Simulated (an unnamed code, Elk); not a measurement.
# CaP2 (model structure): optical spectrum from first principles

Aim: the dielectric function of CaP2 (model structure), and the optical constants that follow from it. The structure is a model built here, which may or may not match a known phase. It was built so: All N replaced by P and Sr replaced by Ca in the I4/mmm structure of SrN2. The cell is first relaxed with the unnamed code.

Calculated with Elk 11.2.3 (patched build); DFT, PBE, all-electron APW+lo, Dirac cores, scalar-relativistic bands, independent-particle optical response without local fields.

Report form: the programs' logs are mostly left out.

## (1) Set-up

The structure is tetragonal, space group I4/mmm (No. 139). The conventional cell has a = 4.351 Å, b = 4.351 Å, c = 7.172 Å, α = 90.00°, β = 90.00°, γ = 90.00°. Nearest to Ca lie 10 P at 2.89 to 3.16 Å. Nearest to P lie 1 P at 1.40 Å and 5 Ca at 2.89 to 3.16 Å. All N replaced by P and Sr replaced by Ca in the I4/mmm structure of SrN2. Farther neighbours are not listed.

## (2) Relaxation

The structure was built or cut out here, so it is relaxed before any spectrum is computed.

This step: DFT, PBE, plane-wave PAW, default files, scalar-relativistic, relaxation (unnamed code).

Contents of input.yaml:

```yaml
crystal:
  lattice:
    - [-2.17572393, 2.17572393, 3.58592911]
    - [2.17572393, -2.17572393, 3.58592911]
    - [2.17572393, 2.17572393, -3.58592911]
  atoms:
    - { symbol: Ca, position: [0.0, 0.0, 0.0] }
    - { symbol: P, position: [0.5976, 0.5976, 0.0] }
    - { symbol: P, position: [0.4024, 0.4024, 0.0] }
kpoints:
  mp_grid: { grid: [7, 7, 7] }
scf:
  occupations: { method: fermi_dirac, width: 0.05 }
hamiltonian:
  xc: pbe
output:
  forces: true
  stress: true
  write_density: true
  write_potential: true
  elf: true
  volumetric_format: npy
relax:
  f_tol: 0.02
  max_steps: 50
  cell: {}
```

Run with:

```bash
dft run input.yaml --threads 2 --pin off --max-ram 5120MiB --backend cpu --events-out ev --progress --plain --runs-dir out
```

Wall time 15 s (2 threads of Arm Neoverse V2, shared host); peak memory 0.35 GiB.

Relaxation path:

| step | energy less that of the first step (eV) | largest force component (eV/Å) | pressure (GPa) | volume (Å³) |
| --- | --- | --- | --- | --- |
| 1 | 0.0000 | 63.5435 | 66.22 | 67.90 |
| 2 | -11.8390 | 8.4388 | 13.46 | 65.56 |
| 3 | -12.4706 | 4.9271 | 8.28 | 64.85 |
| 4 | -12.8687 | 1.5211 | 3.55 | 64.14 |
| 5 | -12.9187 | 0.1569 | 0.42 | 66.05 |
| 6 | -12.9313 | 0.0125 | 0.46 | 65.41 |
| 7 | -12.9371 | 0.0387 | -0.17 | 66.23 |
| 8 | -12.9381 | 0.0075 | 0.00 | 65.83 |
| 9 | -12.9382 | 0.0004 | 0.00 | 65.82 |
| 10* | -12.9400 | 0.0018 | 0.04 | 65.82 |
| 11 | -12.9401 | 0.0006 | 0.00 | 65.86 |
| 12* | -12.9401 | 0.0006 | 0.00 | 65.86 |

Relaxation steps marked * repeat the geometry before them on a plane-wave basis chosen anew for their cell, so energy and pressure can jump there.

The run keeps the 16 symmetry operations that it works with, so distortions that break them were not tested.

| conventional cell, symmetrised | before | after | change |
| --- | --- | --- | --- |
| a (Å) | 4.351 | 4.069 | -6.5 % |
| b (Å) | 4.351 | 4.069 | -6.5 % |
| c (Å) | 7.172 | 7.957 | +10.9 % |
| volume (Å³/atom) | 22.63 | 21.95 | -3.0 % |

The atoms that moved most (Å, as changes of fractional coordinates times the final cell):

| atom | dx | dy | dz | length |
| --- | --- | --- | --- | --- |
| P2 | 0.000 | 0.000 | 0.264 | 0.264 |
| P3 | 0.000 | 0.000 | -0.264 | 0.264 |

Final coordinates:

```xyz
3
Lattice="-2.0344 2.0344 3.9786 2.0344 -2.0344 3.9786 2.0344 2.0344 -3.9786" Properties=species:S:1:pos:R:3 pbc="T T T"
Ca    0.0000    0.0000    0.0000
P     0.0000    0.0000    5.0188
P     0.0000    0.0000    2.9383
```

The relaxation ends with a largest force component of 5.5e-4 eV/Å and a pressure of 0.00 GPa.

## (3) Ground state

The self-consistent density comes first; it also tells whether there is a gap, which decides the occupations and the need for a Drude term.

This step: DFT, PBE, all-electron APW+lo, Dirac cores, scalar-relativistic bands, ground state (Elk 11.2.3 (patched build)).

Contents of elk.in:

```
tasks
  0
  120

xctype
  20

nempty
  14

lorbcnd
  .true.

rgkmax
  7.0

swidth
  0.0018375

maxscl
  100

epsengy
  1e-05

sppath
  './'

avec
  -3.8443872137 3.8443872137 7.5184386928
  3.8443872137 -3.8443872137 7.5184386928
  3.8443872137 3.8443872137 -7.5184386928

atoms
  2
  'Ca.in'
  1
  0.0000000000 0.0000000000 0.0000000000   0.000 0.000 0.000
  'P.in'
  2
  0.6307322443 0.6307322443 1.0000000000   0.000 0.000 0.000
  0.3692677557 0.3692677557 1.0000000000   0.000 0.000 0.000

ngridk
  7 7 7

vkloff
  0.0500 0.1500 0.2500
```

Run with:

```bash
OMP_NUM_THREADS=2 elk
```

Numbers from this step:

```
total energy           : -1365 Ha
Fermi energy           : 5.975 eV
DOS at the Fermi level : 1.909 states/eV/cell
```

There are states at the Fermi level within the smearing, so the occupations stay smeared and the carriers get a Drude term.

## (4) Independent particles

With the density converged, the vertical transitions are summed over the zone.

This step: DFT, PBE, all-electron APW+lo, Dirac cores, scalar-relativistic bands, independent-particle optical response without local fields (Elk 11.2.3 (patched build)).

Changes to elk.in since step 3:

```diff
@@ -1,4 +1,10 @@
 tasks
-  0
-  120
+  121
+
+optcomp
+  1 1
+  3 3
+
+intraband
+  .true.
 
@@ -17,9 +23,7 @@
 swidth
-  0.0018375
+  0.0110248
 
-maxscl
-  100
-
-epsengy
-  1e-05
+wplot
+  400 100 0
+  0.0 0.73499
```

Run with:

```bash
OMP_NUM_THREADS=2 elk
```

Read-outs, printed or worked out from the files:

- centre of weight of the strongest loss peak in the window: 16.03 eV
- Drude plasma energy, first axis: 3.937 eV

The Im ε has structure finer than the step of the table below, so its rows give means over 1 eV, whole bins alone (the curve runs from 0.300 to 20.0 eV). Peaks (eV: height): E ∥ x 3.7: 6.62, 6.5: 6.24; E ∥ z 3.4: 11.2, 5.6: 9.08.

Sum at mesh points, not converged in k. Im ε against photon energy; means over each step:

| photon energy (eV) | E ∥ x | E ∥ z |
| --- | --- | --- |
| 1 | 13.8 | 23.4 |
| 2 | 3.96 | 6.92 |
| 3 | 5.03 | 9.88 |
| 4 | 6.37 | 7.91 |
| 5 | 5.20 | 7.15 |
| 6 | 5.61 | 7.40 |
| 7 | 5.75 | 3.92 |
| 8 | 4.51 | 2.76 |
| 9 | 3.17 | 1.89 |
| 10 | 1.85 | 1.39 |
| 11 | 1.51 | 0.811 |
| 12 | 1.22 | 0.541 |
| 13 | 0.988 | 0.336 |
| 14 | 0.627 | 0.236 |
| 15 | 0.386 | 0.177 |
| 16 | 0.259 | 0.139 |
| 17 | 0.216 | 0.113 |
| 18 | 0.160 | 0.0955 |
| 19 | 0.120 | 0.0792 |

Values under 1 per cm are given as 1; sum at mesh points, not converged in k. Table of absorption coefficient by photon energy:

| photon energy (eV) | E ∥ x (1/cm) | E ∥ z (1/cm) |
| --- | --- | --- |
| 0.500 | 3.2e5 | 6.0e5 |
| 1.000 | 3.1e5 | 6.0e5 |
| 1.500 | 3.2e5 | 4.9e5 |
| 2.000 | 2.0e5 | 3.7e5 |
| 2.500 | 2.1e5 | 4.6e5 |
| 3.000 | 2.9e5 | 5.8e5 |
| 3.500 | 4.7e5 | 8.4e5 |
| 4.000 | 5.8e5 | 8.6e5 |
| 4.500 | 6.5e5 | 8.0e5 |
| 5.000 | 6.7e5 | 8.4e5 |
| 5.500 | 6.9e5 | 1.2e6 |
| 6.000 | 8.4e5 | 1.5e6 |
| 6.500 | 1.1e6 | 1.4e6 |
| 7.000 | 1.2e6 | 1.4e6 |
| 7.500 | 1.3e6 | 1.4e6 |
| 8.000 | 1.4e6 | 1.4e6 |
| 8.500 | 1.4e6 | 1.4e6 |
| 9.000 | 1.5e6 | 1.4e6 |
| 9.500 | 1.4e6 | 1.4e6 |
| 10.000 | 1.3e6 | 1.4e6 |
| 10.500 | 1.3e6 | 1.4e6 |
| 11.000 | 1.2e6 | 1.3e6 |
| 11.500 | 1.3e6 | 1.2e6 |
| 12.000 | 1.2e6 | 1.1e6 |
| 12.500 | 1.2e6 | 1.1e6 |
| 13.000 | 1.2e6 | 9.3e5 |
| 13.500 | 1.2e6 | 8.3e5 |
| 14.000 | 1.1e6 | 7.0e5 |
| 14.500 | 9.9e5 | 5.5e5 |
| 15.000 | 8.6e5 | 4.2e5 |
| 15.500 | 6.8e5 | 3.1e5 |
| 16.000 | 5.2e5 | 2.4e5 |
| 16.500 | 4.3e5 | 1.9e5 |
| 17.000 | 3.6e5 | 1.6e5 |
| 17.500 | 3.0e5 | 1.5e5 |
| 18.000 | 2.4e5 | 1.3e5 |
| 18.500 | 2.0e5 | 1.1e5 |
| 19.000 | 1.7e5 | 1.0e5 |
| 19.500 | 1.4e5 | 93499 |

Sum at mesh points, not converged in k. Table of reflectivity at normal incidence by photon energy; read off at these points:

| photon energy (eV) | E ∥ x (%) | E ∥ z (%) |
| --- | --- | --- |
| 0.50 | 80.1 | 90.8 |
| 1.00 | 58.0 | 87.3 |
| 1.50 | 43.7 | 72.4 |
| 2.00 | 17.9 | 35.3 |
| 2.50 | 20.1 | 34.9 |
| 3.00 | 24.4 | 37.4 |
| 3.50 | 28.3 | 44.1 |
| 3.90 | 28.8 | 43.4 |
| 4.00 | 28.7 | 41.8 |
| 4.50 | 27.7 | 34.0 |
| 5.00 | 25.3 | 32.0 |
| 5.50 | 24.0 | 41.2 |
| 6.00 | 26.8 | 49.4 |
| 6.50 | 30.9 | 51.5 |
| 7.00 | 32.7 | 49.7 |
| 7.50 | 34.6 | 48.6 |
| 8.00 | 35.6 | 48.0 |
| 8.50 | 37.2 | 49.5 |
| 9.00 | 42.0 | 49.4 |
| 9.35 | 42.8 | 48.3 |
| 9.50 | 42.6 | 48.3 |
| 10.00 | 39.4 | 49.2 |
| 10.50 | 35.7 | 54.2 |
| 11.00 | 32.5 | 55.8 |
| 11.50 | 33.0 | 53.4 |
| 12.00 | 32.6 | 54.9 |
| 12.50 | 31.4 | 56.2 |
| 13.00 | 32.7 | 53.9 |
| 13.50 | 36.4 | 50.2 |
| 13.75 | 37.9 | 49.0 |
| 14.00 | 37.0 | 46.9 |
| 14.50 | 36.5 | 39.3 |
| 15.00 | 35.9 | 29.1 |
| 15.50 | 31.4 | 20.4 |
| 16.00 | 22.5 | 14.0 |
| 16.50 | 16.3 | 9.85 |
| 17.00 | 12.0 | 6.97 |
| 17.50 | 9.35 | 5.11 |
| 18.00 | 6.71 | 3.84 |
| 18.50 | 4.85 | 2.81 |
| 19.00 | 3.51 | 2.01 |
| 19.50 | 2.47 | 1.45 |

Sum at mesh points, not converged in k. Table of loss function −Im 1/ε at q → 0 by energy loss; read off at these points:

| energy loss (eV) | E ∥ x | E ∥ z |
| --- | --- | --- |
| 1 | 0.0678 | 0.0113 |
| 2 | 0.221 | 0.148 |
| 3 | 0.0920 | 0.0941 |
| 4 | 0.127 | 0.131 |
| 5 | 0.171 | 0.142 |
| 6 | 0.152 | 0.110 |
| 7 | 0.173 | 0.165 |
| 8 | 0.214 | 0.216 |
| 9 | 0.236 | 0.268 |
| 10 | 0.379 | 0.324 |
| 11 | 0.534 | 0.389 |
| 12 | 0.657 | 0.577 |
| 13 | 0.773 | 1.07 |
| 14 | 1.11 | 2.61 |
| 15 | 2.04 | 5.49 |
| 16 | 3.73 | 2.39 |
| 17 | 2.27 | 0.871 |
| 18 | 1.10 | 0.446 |
| 19 | 0.502 | 0.241 |

Optical constants at common wavelengths, from n + ik = √ε:

| wavelength (nm) | n x | k x | R (%) x | 1/α x | n z | k z | R (%) z | 1/α z |
| --- | --- | --- | --- | --- | --- | --- | --- | --- |
| 1550 | 1.94 | 3.914 | 67.6 | 32 nm | 1.75 | 7.564 | 89.2 | 16 nm |
| 633 | 1.66 | 1.045 | 18.7 | 48 nm | 1.76 | 1.853 | 36.3 | 27 nm |
| 532 | 2.11 | 0.835 | 18.6 | 51 nm | 2.25 | 1.798 | 34.8 | 24 nm |
| 405 | 2.54 | 1.011 | 25.1 | 32 nm | 2.57 | 1.964 | 38.1 | 16 nm |
| 365 | 2.52 | 1.257 | 27.9 | 23 nm | 2.46 | 2.282 | 42.7 | 13 nm |
| 308 | 2.24 | 1.440 | 28.7 | 17 nm | 1.74 | 2.088 | 41.3 | 12 nm |
| 248 | 1.92 | 1.323 | 25.3 | 15 nm | 2.03 | 1.660 | 32.0 | 12 nm |

A polished face would reflect 27 % of daylight and look grey (CIE x = 0.307, y = 0.318 under D65).

## (5) Outcome

```json
{"Drude plasma energy, first axis": "3.94 eV", "centre of weight of the strongest loss peak in the window, first axis": "16.0 eV"}
```

**Reading.** At this level (PBE, independent particles) CaP2 is a metal with a Drude plasma energy of 3.9 eV along x and 6.7 eV along z. The mesh is too coarse to trust the carriers' weight, the reflectivity or the colour to better than tens of per cent. The cell shrank by 3.0 % in volume. Along x the bare Drude plasma energy is 3.9 eV; Re ε first rises through zero at 1.76 eV, far lower, because interband transitions screen the carriers. Im ε is 4.2 there, so the loss peak at that energy is weak. A polished face would reflect 27 % of daylight and look grey (CIE x = 0.307, y = 0.318 under D65). The carriers' damping of 0.3 eV is typed, not computed; at 0.8 eV the carriers give 52 % of Im ε along the first axis; the rest comes from the sum over bands, which at low energy also holds close bands and the noise of the mesh. The sum runs over mesh points 0.31 Å⁻¹ apart with no interpolation, so peaks are partly noise of the mesh, and the Drude plasma energy, a sum over the Fermi surface, isn't converged. Besides steps told in other documents, this task had 2 runs with a known fault of program or setting; those not told in a step above aren't shown.

[Machine, clock and banner lines and Python warnings are left out of the logs.]

[Logs are printed without paths, hosts, clocks, repeated set-up lines and the standing remarks that a program may print on its own settings, such as how far it seeks lower states.]

[Hosts, paths, dates, database ids (printed as entryN), source tags and the programs' standing remarks are cut or masked in the printed files.]
